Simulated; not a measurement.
# SrMoO3 (Pm-3m): a soft mode frozen in, part 2 of 2

Wanted: the energy along a soft mode of SrMoO3 (Pm-3m) and the structure at the end.

DFT PBEsol, scalar-relativistic, plane waves, PAW; PAW set soft_1.

So far, highest frequency on the path or at a solved wavevector (cm⁻¹): step 2 (the dispersion) 714. Also lowest frequency on the path (cm⁻¹): step 2 -21.2.

### Step 3. The mode frozen in, largest atomic shift 0 Å

The mode followed lies at q = (-0.5, -0.5, -0.5) with frequency 21.2i cm⁻¹ and is 3-fold degenerate, the softest among the wavevectors solved. At small amplitude the distorted cell has space group no. 140 by a symmetry search on the positions. The undistorted cell that holds it gives the zero of energy on the same k mesh.

System of this step: SrMoO3. Symmetry: Pm-3m, No. 221, cubic system. The conventional cell has a = 3.951 Å, b = 3.951 Å, c = 3.951 Å, α = 90.00°, β = 90.00°, γ = 90.00°. Sr has 12 O at 2.79 Å nearest. Mo has 6 O at 1.98 Å nearest. O has 2 Mo at 1.98 Å and 4 Sr at 2.79 Å nearest. Farther neighbours and most contacts between anions are not listed.

input.yaml

```yaml
crystal:
  lattice:
    - [3.9505404181, 3.9505404181, 0.0]
    - [3.9505404181, 0.0, 3.9505404181]
    - [3.9505404181, 0.0, -3.9505404181]
  atoms:
    - { symbol: Sr, position: [0.5, 0.25, 0.75] }
    - { symbol: Sr, position: [0.5, 0.75, 0.25] }
    - { symbol: Mo, position: [0.0, 0.5, 0.5] }
    - { symbol: Mo, position: [0.0, 0.0, 0.0] }
    - { symbol: O, position: [0.0, 0.25, 0.25] }
    - { symbol: O, position: [0.0, 0.75, 0.75] }
    - { symbol: O, position: [0.5, 0.25, 0.25] }
    - { symbol: O, position: [0.5, 0.75, 0.75] }
    - { symbol: O, position: [0.0, 0.25, 0.75] }
    - { symbol: O, position: [0.0, 0.75, 0.25] }
kpoints:
  mp_grid: { grid: [10, 10, 10] }
hamiltonian:
  xc: pbesol
  pseudopotentials: { kind: paw, paw: { folder: soft_1 }, xc_functional: pbe }
scf:
  occupations: { method: methfessel_paxton, width: 0.2 }
output:
  forces: true
  stress: true
  eigenvalues: true
```

Launch:

```sh
dft run input.yaml --threads 4 --pin off --max-ram 10240MiB --backend cpu --events-out ev --progress --plain --runs-dir out
```

Numbers of over 12 decimals in the logs are rounded to 6 here.

Output:

```text
[...]
Crystal: 10 atoms, lattice volume = 123.310 Å³
Basis set: ecut = 420 eV, 2421 PW (Γ), exchange–correlation on 80×80×80 points (8 copies of the dense FFT grid, shifted against one another)
Bands: 52, of which v1, the nominal top of the filled ones, is band 42 counted from 1 (41 counted from 0)
Symmetry: 96 space group operations
[...]
k-points: 47 of 1000
[...]
k-point 0: bands = [... 38 lower, 10.5951, 10.5951, 12.0145, 12.0145, 12.0145, 15.8999, 15.8999, 15.8999, ... 6 higher]
  k-point 1: bands = [... 38 lower, 10.5204, 10.5623, 12.1657, 12.2100, 12.2100, 15.7837, 15.8101, 15.8101, ... 6 higher]
  k-point 2: bands = [... 38 lower, 10.3233, 10.4686, 12.5358, 12.6525, 12.6525, 15.5056, 15.5601, 15.5601, ... 6 higher]
  k-point 46: bands = [... 38 lower, 9.6744, 10.1637, 13.2234, 13.9881, 14.7928, 14.8020, 14.9042, 15.1465, ... 6 higher]
[key lines of the parts left out:]
SCF converged after 10 iterations
Free energy (F): -20154.187078 eV
Fermi energy:    14.069311 eV
P = ⅓ Tr σ = -0.0003 GPa (-0.003 kbar)
```

Elapsed: 5.5 s, on 4 threads of Arm Neoverse V2, shared host; peak memory 0.58 GiB.

Numbers from this step:

* pressure: -2.85e-4 GPa
* energy from the undistorted cell: 0 meV/atom

The run ends at a pressure of 0.00 GPa.

### Step 4. The mode frozen in, largest atomic shift 0.04 Å

The atoms are moved along the unstable eigenvector, the largest shift by 0.04 Å, with the cell fixed.

input.yaml, the sections that differ from step 3:

```yaml
crystal:
  lattice:
    - [3.9505404181, 3.9505404181, 0.0]
    - [3.9505404181, 0.0, 3.9505404181]
    - [3.9505404181, 0.0, -3.9505404181]
  atoms:
    - { symbol: Sr, position: [0.5, 0.25, 0.75] }
    - { symbol: Sr, position: [0.5, 0.75, 0.25] }
    - { symbol: Mo, position: [0.0, 0.5, 0.5] }
    - { symbol: Mo, position: [0.0, 0.0, 0.0] }
    - { symbol: O, position: [0.0, 0.25, 0.25] }
    - { symbol: O, position: [0.0, 0.75, 0.75] }
    - { symbol: O, position: [0.5, 0.2550625985, 0.2449374015] }
    - { symbol: O, position: [0.5, 0.7449374015, 0.7550625985] }
    - { symbol: O, position: [0.010125197, 0.2449374015, 0.7449374015] }
    - { symbol: O, position: [-0.010125197, 0.7550625985, 0.2550625985] }
# kpoints, hamiltonian, scf, output: as in step 3
```

Output:

```text
[...]
Crystal: 10 atoms, lattice volume = 123.310 Å³
Basis set: ecut = 420 eV, 2421 PW (Γ), exchange–correlation on 80×80×80 points (8 copies of the dense FFT grid, shifted against one another)
Bands: 52, of which v1, the nominal top of the filled ones, is band 42 counted from 1 (41 counted from 0)
Symmetry: 16 space group operations
[...]
k-points: 102 of 1000
[...]
k-point 0: bands = [... 38 lower, 10.5892, 10.5892, 12.0158, 12.0160, 12.0160, 15.7987, 15.8951, 15.8951, ... 6 higher]
  k-point 1: bands = [... 38 lower, 10.5156, 10.5553, 12.1666, 12.2106, 12.2109, 15.7614, 15.7926, 15.8055, ... 6 higher]
  k-point 2: bands = [... 38 lower, 10.3200, 10.4627, 12.5358, 12.6517, 12.6524, 15.4999, 15.5507, 15.5559, ... 6 higher]
  k-point 101: bands = [... 38 lower, 9.8129, 10.5111, 12.2241, 14.7565, 14.7565, 14.8320, 14.8320, 15.5508, ... 6 higher]
[key lines of the parts left out:]
SCF converged after 10 iterations
Free energy (F): -20154.187160 eV
Fermi energy:    14.066224 eV
P = ⅓ Tr σ = -0.0235 GPa (-0.235 kbar)
```

It took 11 s on 4 threads; peak memory 0.75 GiB.

Numbers from this step:

```
pressure                         : -0.02345 GPa
energy from the undistorted cell : -0.009 meV/atom
```

The energy, extrapolated to zero smearing, is -0.01 meV/atom against the undistorted cell.

The run ends at a pressure of -0.02 GPa, with forces up to 6.7e-4 eV/Å.

### Step 5. Energy along the mode, all amplitudes (two of the runs are shown above)

An imaginary frequency means negative curvature, so the energy should fall and then rise again as anharmonic terms take over.

Numbers from this step:

- depth at the lowest point sampled: 0.009 meV/atom
- largest atomic shift at that point: 0.04 Å

The energy from the parent by largest atomic shift:

| largest atomic shift (Å) | energy from the parent (meV/atom) |
| --- | --- |
| 0.000 | 0 |
| 0.040 | -0.009 |
| 0.080 | -0.004 |
| 0.140 | 0.27 |
| 0.220 | 2.14 |
| 0.320 | 10.1 |

Displacement at unit largest shift by atom:

| atom | x (Å) | y (Å) | z (Å) | size |
| --- | --- | --- | --- | --- |
| Sr1 | 0.00 | 0.00 | 0.00 | 0.00 |
| Sr2 | 0.00 | 0.00 | 0.00 | 0.00 |
| Mo3 | 0.00 | 0.00 | 0.00 | 0.00 |
| Mo4 | 0.00 | 0.00 | 0.00 | 0.00 |
| O5 | 0.00 | 0.00 | 0.00 | 0.00 |
| O6 | 0.00 | 0.00 | 0.00 | 0.00 |
| O7 | 0.00 | 0.00 | 1.00 | 1.00 |
| O8 | 0.00 | 0.00 | -1.00 | 1.00 |
| O9 | 0.00 | 1.00 | 0.00 | 1.00 |
| O10 | 0.00 | -1.00 | 0.00 | 1.00 |

### Step 6. What came out

| Property | Result |
| --- | --- |
| unstable mode of the parent | q = (-0.5, -0.5, -0.5), 21i cm⁻¹ |
| depth at the lowest point sampled | 0.009 meV/atom |
| largest atomic shift at that point | 0.04 Å |

Freezing this pattern in gains under 0.02 meV/atom on the steps tried, so a well, if there is one, is too shallow to show. Magnetic starts were tried first and their moments did not last, so the runs shown are non-magnetic; if the real compound is magnetic, its cell and modes can differ much. With no gap, or one that is small against the smearing, the frequencies hang on the k mesh and the smearing, most of all near Kohn anomalies. The PAW files were made for PBE and serve the other functionals too. A phonon run warned that its eigensolver left some bands unconverged in a pass. These are harmonic frequencies at zero temperature: anharmonic shifts, linewidths and thermal expansion are left out.

[Logs are printed without paths, hosts, clocks, repeated set-up lines and the standing remarks that a program may print on its own settings, such as how far it seeks lower states.]

[Hosts, paths, dates, database ids (printed as entryN), source tags and the programs' standing remarks are cut or masked in the printed files.]
